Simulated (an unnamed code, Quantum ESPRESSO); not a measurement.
# H (I4/mmm): phonons by linear response, part 2 of 4

How does H (I4/mmm) vibrate, and is this structure a minimum?

Quantum ESPRESSO 7.5; DFT LDA, scalar-relativistic, plane waves, GBRV ultrasoft pseudopotentials.

So far. Step 2 (A probe with smearing): A gap of 8.3 eV opens on this mesh, so the crystal is taken as an insulator; the start stands at 1.7 GPa. Step 4 (Ground state): The cell stands at -0.002 GPa, close enough for phonons. The relaxed cell has a = 2.813, c = 3.863 Å (conventional setting).

### 5. Linear response on the mesh

Linear response treats each wavevector in the unit cell, with no supercell; the 4×4×4 mesh fixes the range of the force constants to be had.

ph.in

```
phonons
&inputph
   prefix = 'x'
   outdir = './tmp'
   fildyn = 'x.dyn'
   tr2_ph = 1.0d-18
   epsil = .true.
   ldisp = .true.
   nq1 = 4
   nq2 = 4
   nq3 = 4
/
```

Run with:

```sh
$ OMP_NUM_THREADS=1 mpirun -n 2 ph.x -nk 2 -in ph.in > ph.out
```

Numbers of over 12 decimals in the logs are rounded to 6 here.

Log:

```text
[banners, grids, parts of the stress and lines that vanish by symmetry left out]
[banner, memory and clock lines left out]
Program PHONON v.7.5

[...]
Exchange-correlation= PZ
                           (   1   1   0   0   0   0   0)
[...]
(  13 q-points):
[...]
kinetic-energy cut-off    =      40.0000  Ry
     charge density cut-off    =     240.0000  Ry
     convergence threshold     =      1.0E-18
[...]
Exchange-correlation= PZ
                           (   1   1   0   0   0   0   0)
[...]
q = (   0.0000000   0.0000000   0.0000000 )
     17 Sym.Ops. (with q -> -q+G )
     G cutoff =  166.8448  (   6453 G-vectors)     FFT grid: ( 25, 25, 25)
     G cutoff =  111.2299  (   3551 G-vectors)  smooth grid: ( 24, 24, 24)
     number of k points=    59
[...]
Mode symmetry, D_4h(4/mmm) point group:
[...]
Dielectric constant
[...]
End of electric fields calculation
          Dielectric constant in cartesian axis
          (       1.896387155      -0.000000000      -0.000000000 )
          (      -0.000000000       1.896387155      -0.000000000 )
          (      -0.000000000      -0.000000000       2.329043508 )
          Effective charges (d Force / dE) in cartesian axis without acoustic sum rule applied (asr)
           atom    1  H     Mean Z*:        0.00000
      Ex  (        0.00000        0.00000        0.00000 )
      Ey  (        0.00000        0.00000        0.00000 )
      Ez  (        0.00000        0.00000        0.00001 )
           atom    2  H     Mean Z*:        0.00000
      Ex  (        0.00000        0.00000        0.00000 )
      Ey  (        0.00000        0.00000        0.00000 )
      Ez  (        0.00000        0.00000        0.00001 )
          Effective charges Sum: Mean:        0.00001
[...]
Effective charges (d Force / dE) in cartesian axis with asr applied:
           atom    1  H     Mean Z*:        0.00000
[...]
atom    2  H     Mean Z*:       -0.00000
[...]
Representation #   1 mode #   1
[...]
End of self-consistent calculation
     Convergence has been achieved
     Representation #   2 modes #   2   3
[...]
End of self-consistent calculation
     Convergence has been achieved
     Representation #   3 mode #   4
[...]
End of self-consistent calculation
     Convergence has been achieved
     Representation #   4 modes #   5   6
[...]
End of self-consistent calculation
     Convergence has been achieved
[...]
Dielectric constant in cartesian axis
          (       1.896387155      -0.000000000      -0.000000000 )
          (      -0.000000000       1.896387155      -0.000000000 )
          (      -0.000000000      -0.000000000       2.329043508 )
          Effective charges (d Force / dE) in cartesian axis without acoustic sum rule applied (asr)
           atom    1  H     Mean Z*:        0.00000
      Ex  (        0.00000        0.00000        0.00000 )
      Ey  (        0.00000        0.00000        0.00000 )
      Ez  (        0.00000        0.00000        0.00001 )
           atom    2  H     Mean Z*:        0.00000
      Ex  (        0.00000        0.00000        0.00000 )
      Ey  (        0.00000        0.00000        0.00000 )
      Ez  (        0.00000        0.00000        0.00001 )
          Effective charges Sum: Mean:        0.00001
[...]
Effective charges (d Force / dE) in cartesian axis with asr applied:
           atom    1  H     Mean Z*:        0.00000
[...]
atom    2  H     Mean Z*:       -0.00000
[...]
Effective charges (d P / du) in cartesian axis
[...]
q = (    0.000000000   0.000000000   0.000000000 )
[...]
freq (    1) =      -0.219054 [THz] =      -7.306845 [cm-1]
     freq (    2) =      -0.219054 [THz] =      -7.306845 [cm-1]
     freq (    3) =       0.187205 [THz] =       6.244482 [cm-1]
     freq (    4) =       6.260762 [THz] =     208.836532 [cm-1]
     freq (    5) =       6.260762 [THz] =     208.836532 [cm-1]
     freq (    6) =     123.600717 [THz] =    4122.876139 [cm-1]
[...]
Mode symmetry, D_4h(4/mmm) point group:
     freq (   1-   2) =         -7.3  [cm-1]   --> E_u  X_5' M_5'  I
     freq (   3-   3) =          6.2  [cm-1]   --> A_2u X_4' M_4'  I
     freq (   4-   5) =        208.8  [cm-1]   --> E_g  X_5  M_5   R
     freq (   6-   6) =       4122.9  [cm-1]   --> A_1g X_1  M_1   R
[...]
Mode symmetry, C_2v (mm2)  point group:
[...]
Representation #   1 mode #   1
[...]
Convergence has been achieved
     Representation #   2 mode #   2
[...]
Convergence has been achieved
[...]
Convergence has been achieved
[...]
Convergence has been achieved
[...]
Convergence has been achieved
[...]
Convergence has been achieved
[...]
q = (    0.246414084   0.246414084   0.000000000 )
[...]
freq (    1) =      -0.581207 [THz] =     -19.386968 [cm-1]
     freq (    2) =       5.771535 [THz] =     192.517700 [cm-1]
     freq (    3) =       6.129316 [THz] =     204.451970 [cm-1]
     freq (    4) =       7.160365 [THz] =     238.844073 [cm-1]
     freq (    5) =       7.977388 [THz] =     266.097011 [cm-1]
     freq (    6) =     123.984876 [THz] =    4135.690299 [cm-1]
[...]
Mode symmetry, C_2v (mm2)  point group:
     freq (   1-   1) =        -19.4  [cm-1]   --> B_2  D_4  S_4
     freq (   2-   2) =        192.5  [cm-1]   --> B_1  D_3  S_3
     freq (   3-   3) =        204.5  [cm-1]   --> B_2  D_4  S_4
     freq (   4-   4) =        238.8  [cm-1]   --> A_1  D_1  S_1
     freq (   5-   5) =        266.1  [cm-1]   --> A_2  D_2  S_2
     freq (   6-   6) =       4135.7  [cm-1]   --> A_1  D_1  S_1
[...]
Mode symmetry, D_2h (mmm)  point group:
[...]
Convergence has been achieved
[...]
Convergence has been achieved
[...]
Convergence has been achieved
[...]
Convergence has been achieved
[...]
q = (   -0.492828168  -0.492828168   0.000000000 )
[...]
freq (    1) =      -6.100967 [THz] =    -203.506357 [cm-1]
     freq (    2) =       7.919685 [THz] =     264.172251 [cm-1]
[...]
Mode symmetry, D_2h (mmm)  point group:
     freq (   1-   1) =       -203.5  [cm-1]   --> B_2g
     freq (   2-   2) =        264.2  [cm-1]   --> B_2u
     freq (   3-   3) =        273.5  [cm-1]   --> B_1u
     freq (   4-   4) =        315.1  [cm-1]   --> B_3g
     freq (   5-   5) =        331.6  [cm-1]   --> B_3u
     freq (   6-   6) =       4148.5  [cm-1]   --> A_g
[...]
Mode symmetry, C_s (m)     point group:
[...]
q = (    0.246414084   0.000000000   0.179426342 )
[...]
Mode symmetry, C_s (m)     point group:
     freq (   1-   1) =        137.3  [cm-1]   --> A''
     freq (   2-   2) =        140.0  [cm-1]   --> A'
     freq (   3-   3) =        155.9  [cm-1]   --> A''
     freq (   4-   4) =        240.8  [cm-1]   --> A'
     freq (   5-   5) =        258.4  [cm-1]   --> A'
     freq (   6-   6) =       4136.1  [cm-1]   --> A'
[...]
Mode symmetry, C_1 (1)     point group:
[...]
q = (    0.492828168   0.246414084   0.179426342 )
[...]
Mode symmetry, C_1 (1)     point group:
     freq (   1-   1) =        -89.3  [cm-1]   --> A
     freq (   2-   2) =        228.9  [cm-1]   --> A
     freq (   3-   3) =        247.8  [cm-1]   --> A
     freq (   4-   4) =        264.0  [cm-1]   --> A
     freq (   5-   5) =        318.8  [cm-1]   --> A
     freq (   6-   6) =       4148.4  [cm-1]   --> A
[...]
Mode symmetry, C_2h (2/m)  point group:
[...]
q = (   -0.492828168  -0.000000000  -0.358852684 )
[...]
Mode symmetry, C_2h (2/m)  point group:
     freq (   1-   1) =         70.4  [cm-1]   --> B_g
     freq (   2-   2) =        191.9  [cm-1]   --> A_u
     freq (   3-   3) =        198.2  [cm-1]   --> B_u
     freq (   4-   4) =        280.1  [cm-1]   --> A_g
     freq (   5-   5) =        337.1  [cm-1]   --> B_u
     freq (   6-   6) =       4148.2  [cm-1]   --> A_g
[...]
Mode symmetry, C_s (m)     point group:
[...]
q = (   -0.246414084   0.246414084  -0.358852684 )
[...]
Mode symmetry, C_s (m)     point group:
     freq (   1-   1) =        136.0  [cm-1]   --> A''
     freq (   2-   2) =        188.9  [cm-1]   --> A'
     freq (   3-   3) =        208.6  [cm-1]   --> A'
     freq (   4-   4) =        246.5  [cm-1]   --> A''
     freq (   5-   5) =        303.7  [cm-1]   --> A'
     freq (   6-   6) =       4149.2  [cm-1]   --> A'
[...]
Mode symmetry, D_2d (-42m) point group:
[...]
Representation #   3 modes #   3   4
[...]
Representation #   4 modes #   5   6
[...]
q = (    0.492828168   0.492828168   0.358852684 )
[...]
Mode symmetry, D_2d (-42m) point group:
     freq (   1-   2) =        177.2  [cm-1]   --> E    X_5  W_3
     freq (   3-   3) =        261.3  [cm-1]   --> B_2  X_3  W_2
     freq (   4-   5) =        293.7  [cm-1]   --> E    X_5  W_3
     freq (   6-   6) =       4147.4  [cm-1]   --> A_1  X_1  W_1
[...]
Mode symmetry, C_4v (4mm)  point group:
[...]
Representation #   3 modes #   3   4
[...]
Representation #   4 modes #   5   6
[...]
Convergence has been achieved
[...]
q = (    0.000000000   0.000000000   0.358852684 )
[...]
freq (    5) =       7.647344 [THz] =     255.087942 [cm-1]
     freq (    6) =     124.531476 [THz] =    4153.922928 [cm-1]
[...]
Mode symmetry, C_4v (4mm)  point group:
     freq (   1-   2) =         78.8  [cm-1]   --> E    G_5 D_5
     freq (   3-   4) =        196.3  [cm-1]   --> E    G_5 D_5
     freq (   5-   5) =        255.1  [cm-1]   --> A_1  G_1 D_1
     freq (   6-   6) =       4153.9  [cm-1]   --> A_1  G_1 D_1
[...]
Mode symmetry, C_s (m)     point group:
[...]
Convergence has been achieved
[...]
Convergence has been achieved
[...]
Convergence has been achieved
[...]
Convergence has been achieved
[...]
Convergence has been achieved
[...]
q = (   -0.985656335  -0.246414084  -0.179426342 )
[...]
freq (    1) =      -3.715068 [THz] =    -123.921332 [cm-1]
     freq (    2) =       2.480810 [THz] =      82.750922 [cm-1]
     freq (    3) =       7.018631 [THz] =     234.116337 [cm-1]
     freq (    4) =       7.684669 [THz] =     256.332960 [cm-1]
[...]
Mode symmetry, C_s (m)     point group:
     freq (   1-   1) =       -123.9  [cm-1]   --> A''
     freq (   2-   2) =         82.8  [cm-1]   --> A'
     freq (   3-   3) =        234.1  [cm-1]   --> A''
     freq (   4-   4) =        256.3  [cm-1]   --> A'
     freq (   5-   5) =        327.5  [cm-1]   --> A'
     freq (   6-   6) =       4165.6  [cm-1]   --> A'
[...]
Mode symmetry, C_2v (mm2)  point group:
[...]
q = (    0.000000000   0.492828168   0.000000000 )
[...]
Mode symmetry, C_2v (mm2)  point group:
     freq (   1-   1) =         48.3  [cm-1]   --> A_2  D_2  S_2
     freq (   2-   2) =        162.3  [cm-1]   --> B_2  D_4  S_4
     freq (   3-   3) =        185.7  [cm-1]   --> B_1  D_3  S_3
     freq (   4-   4) =        265.2  [cm-1]   --> B_2  D_4  S_4
     freq (   5-   5) =        300.0  [cm-1]   --> A_1  D_1  S_1
     freq (   6-   6) =       4149.7  [cm-1]   --> A_1  D_1  S_1
[...]
Mode symmetry, C_2v (mm2)  point group:
[...]
q = (   -0.739242251  -0.246414084   0.000000000 )
[...]
Mode symmetry, C_2v (mm2)  point group:
     freq (   1-   1) =       -196.6  [cm-1]   --> A_2  D_2  S_2
     freq (   2-   2) =        172.9  [cm-1]   --> B_1  D_3  S_3
     freq (   3-   3) =        259.1  [cm-1]   --> A_1  D_1  S_1
     freq (   4-   4) =        300.0  [cm-1]   --> B_2  D_4  S_4
     freq (   5-   5) =        310.8  [cm-1]   --> B_1  D_3  S_3
     freq (   6-   6) =       4164.4  [cm-1]   --> A_1  D_1  S_1
[...]
Mode symmetry, D_4h(4/mmm) point group:
[...]
Representation #   1 mode #   1
[...]
Representation #   2 modes #   2   3
[...]
Representation #   3 mode #   4
[...]
End of self-consistent calculation
     Convergence has been achieved
     Representation #   4 modes #   5   6
[...]
End of self-consistent calculation
     Convergence has been achieved
[...]
q = (   -0.985656335  -0.985656335  -0.717705368 )
[...]
freq (    5) =      10.356501 [THz] =     345.455696 [cm-1]
     freq (    6) =     125.384927 [THz] =    4182.390970 [cm-1]
[...]
Mode symmetry, D_4h(4/mmm) point group:
     freq (   1-   2) =       -189.5  [cm-1]   --> E_g  X_5  M_5
     freq (   3-   4) =        271.5  [cm-1]   --> E_u  X_5' M_5'
     freq (   5-   5) =        345.5  [cm-1]   --> A_2u X_4' M_4'
     freq (   6-   6) =       4182.4  [cm-1]   --> A_1g X_1  M_1
```

Read from the output:

```
miss of the charge sum rule                                        : 2.00e-5 e
largest acoustic frequency at the zone centre before the sum rule  : -7.31 cm⁻¹
highest optical zone-centre mode (no LO-TO term)                   : 4123 cm⁻¹
lowest optical zone-centre mode                                    : 208.8 cm⁻¹
mean high-frequency dielectric constant                            : 2.041
lowest mode on the q mesh (acoustic ones at the zone centre apart) : -203.5 cm⁻¹
```

Frequencies (cm⁻¹) at each irreducible wavevector; negative means imaginary. Frequencies by wavevector:

```
  q (fractions)  star  mode 1  mode 2  mode 3  mode 4  mode 5  mode 6
          0 0 0     1   -7.31   -7.31    6.24   208.8   208.8    4123
       0 0 0.25     4  -19.39   192.5   204.4   238.8   266.1    4136
       0 0 -0.5     2  -203.5   264.2   273.5   315.1   331.6    4149
       0 0.25 0     8   137.3     140   155.9   240.8   258.4    4136
    0 0.25 0.25    16  -89.34   228.9   247.8     264   318.9    4148
       0 -0.5 0     4   70.37   191.9   198.2   280.1   337.1    4148
    0 -0.5 0.25     8     136   188.9   208.6   246.5   303.7    4149
 0.25 0.25 0.25     2   177.2   177.2   261.3   293.7   293.7    4147
0.25 0.25 -0.25     2   78.81   78.81   196.2   196.2   255.1    4154
 0.25 -0.5 -0.5     8  -123.9   82.75   234.1   256.3   327.5    4166
0.25 -0.25 0.25     4   48.29   162.3   185.7   265.2     300    4150
0.25 -0.25 -0.5     4  -196.6   172.9   259.1   299.9   310.8    4164
 -0.5 -0.5 -0.5     1  -189.5  -189.5   271.5   271.5   345.5    4182
```

The Born charge (rows field, columns displacement), before the sum rule vanishes on all sites.

High-frequency dielectric tensor:

```
1.90 0.00 0.00
0.00 1.90 0.00
0.00 0.00 2.33
```

The acoustic modes at Γ come out as far as 7.3 cm⁻¹ from zero, where they should vanish, a small numerical error; the Born charges miss their sum rule by 2.0e-5 e, which is good.

### 6. Fourier transform to real space

The dynamical matrices of the mesh are Fourier-transformed to force constants in real space, after the long-range dipole part is taken out.

q2r.in

```
&input
   fildyn = 'x.dyn'
   zasr = 'simple'
   flfrc = 'x.fc'
/
```

Run with:

```sh
$ q2r.x < q2r.in > q2r.out
```

Log:

```text
[banners, grids, parts of the stress and lines that vanish by symmetry left out]
[banner, memory and clock lines left out]
Program Q2R v.7.5

  reading grid info from file x.dyn0

  reading force constants from file x.dyn1
 macroscopic fields = T
   1.89639  -0.00000  -0.00000
  -0.00000   1.89639  -0.00000
[...]
na=            1
[...]
na=            2
[...]
0.00000   0.00000   0.00000
   0.00000   0.00000   0.00001
  alpha Ewald:   0.695187
  nqs=            1
 q=   0.00000000  0.00000000  0.00000000
  reading force constants from file x.dyn2
  alpha Ewald:   0.695187
  nqs=            4
 q=   0.24641408  0.24641408  0.00000000
[...]
reading force constants from file x.dyn12
  alpha Ewald:   0.695187
  nqs=            4
[...]
q=   0.73924225  0.24641408 -0.00000000
  reading force constants from file x.dyn13
  alpha Ewald:   0.695187
  nqs=            1
 q=  -0.98565634 -0.98565634 -0.71770537

      q-space grid ok, #points =   64

      fft-check success (sum of imaginary terms < 10^-12)
```

### 7. Dispersion

From the force constants any wavevector is cheap; points of the mesh come back as solved, but for the sum rule and, in polar crystals, the LO-TO term at Γ; the rest is interpolation.

matdyn.in

```
&input
   asr = 'simple'
   flfrc = 'x.fc'
   flfrq = 'x.freq'
   flvec = 'x.modes'
   q_in_band_form = .true.
   q_in_cryst_coord = .true.
/
13
  0.0000000   0.0000000   0.0000000  12  ! GAMMA
 -0.0000000   0.0000000   0.5000000  12  ! X
  0.2500000   0.2500000   0.2500000  12  ! P
  0.0000000   0.5000000   0.0000000  12  ! N
  0.0000000   0.0000000   0.0000000  12  ! GAMMA
  0.5000000   0.5000000  -0.5000000  12  ! M
  0.3825505   0.6174495  -0.3825505   1  ! S
 -0.3825505   0.3825505   0.3825505  12  ! S_0
  0.0000000   0.0000000   0.0000000   1  ! GAMMA
 -0.0000000   0.0000000   0.5000000  12  ! X
 -0.2651010   0.2651010   0.5000000   1  ! R
  0.5000000   0.5000000  -0.2651010  12  ! G
  0.5000000   0.5000000  -0.5000000   1  ! M
```

Run with:

```sh
$ matdyn.x -in matdyn.in > matdyn.out
```

Log:

```text
[banner, memory and clock lines left out]
Program MATDYN v.7.5

 mass for atomic type   1 not given; uses mass from file x.fc
```

Numbers from this step:

| Item | Value |
| --- | --- |
| lowest frequency on the path | -203.4 cm⁻¹ |

Matdyn.x, sum rule simple. The phonon branches at the labelled points (cm⁻¹):

```
     point  branch 1  branch 2  branch 3  branch 4  branch 5  branch 6
         Γ         0         0         0       209       209      4123
   halfway       -18       193       204       239       266      4136
         X      -203       264       273       315       332      4148
   halfway      -134       262       268       294       319      4148
         P       177       177       261       294       294      4147
   halfway       131       224       226       252       322      4148
         N        71       192       198       280       337      4148
   halfway       138       140       156       241       258      4136
         Γ         0         0         0       209       209      4123
   halfway        79        79       196       196       255      4154
         M      -189      -189       272       272       345      4182
   halfway      -180      -174       267       278       340      4180
         S      -153      -127       253       293       325      4173
jump to S0      -153      -127       253       293       325      4173
   halfway       113       146       189       243       267      4140
         Γ         0         0         0       209       209      4123
 jump to X      -203       264       273       315       332      4148
   halfway      -202       260       266       295       320      4154
         R      -196       155       260       298       314      4166
 jump to G      -196       155       260       298       314      4166
   halfway      -190      -134       268       280       336      4178
         M      -189      -189       272       272       345      4182
```

The phonon branches as a text plot (rows in cm⁻¹; labels by their first letter):

```
   4091 |********************************************************
   3908 |
   3726 |
   3543 |
   3360 |
   3177 |
   2995 |
   2812 |
   2629 |
   2446 |
   2264 |
   2081 |
   1898 |
   1715 |
   1533 |
   1350 |
   1167 |
    984 |
    802 |
    619 |
    436 |                                   *                   *
    253 |********************************************************
     71 |*****       *  ****************        *********    *
   -112 |     *******                   **********       ********
         Γ       X   P      N      Γ        M S|S      Γ|X R|G  M
```

The path dips to 203i cm⁻¹.

### 8. Sums over the zone

Sums over the zone need many more wavevectors than were solved, so the interpolation is sampled on a dense mesh.

matdyn.in

```
&input
   asr = 'simple'
   flfrc = 'x.fc'
   dos = .true.
   fldos = 'x.dos'
   nk1 = 20
   nk2 = 20
   nk3 = 23
   deltaE = 1.0
/
```

Run with:

```sh
$ matdyn.x -in matdyn.in > matdyn.out
```

Log:

```text
[banner, memory and clock lines left out]
Program MATDYN v.7.5

 mass for atomic type   1 not given; uses mass from file x.fc
```

Read from the output:

```
share of modes beyond 3i cm⁻¹ on the dense interpolated mesh : 0.0901
```

The phonon density of states has structure finer than the step of the table below, so its rows give means over 100 cm⁻¹, whole bins alone (the curve runs from -203 to 4176 cm⁻¹). Peaks (cm⁻¹: height): 260.6: 0.0279, 318.6: 0.0225, 4146.6: 0.0285.

Tetrahedra. Table of phonon density of states by wavenumber; means over each step:

wavenumber (cm⁻¹), phonon density of states (1/cm⁻¹/cell) and a bar:
```
     -100     0.0028 ####
        0     0.0016 ##
      100     0.0059 #########
      200     0.0196 ##############################
      300     0.0179 ###########################
      400     0.0002 
      500     0.0000 
      600     0.0000 
      700     0.0000 
      800     0.0000 
      900     0.0000 
     1000     0.0000 
     1100     0.0000 
     1200     0.0000 
     1300     0.0000 
     1400     0.0000 
     1500     0.0000 
     1600     0.0000 
     1700     0.0000 
     1800     0.0000 
     1900     0.0000 
     2000     0.0000 
     2100     0.0000 
     2200     0.0000 
     2300     0.0000 
     2400     0.0000 
     2500     0.0000 
     2600     0.0000 
     2700     0.0000 
     2800     0.0000 
     2900     0.0000 
     3000     0.0000 
     3100     0.0000 
     3200     0.0000 
     3300     0.0000 
     3400     0.0000 
     3500     0.0000 
     3600     0.0000 
     3700     0.0000 
     3800     0.0000 
     3900     0.0000 
     4000     0.0000 
     4100     0.0051 ########
```

(Continued in part 3 of 4.)

[Host names and launcher messages were left out of these logs when they were recorded.]

[Logs are printed without paths, hosts, clocks, repeated set-up lines and the standing remarks that a program may print on its own settings, such as how far it seeks lower states.]

[Hosts, paths, dates, database ids (printed as entryN), source tags and the programs' standing remarks are cut or masked in the printed files.]
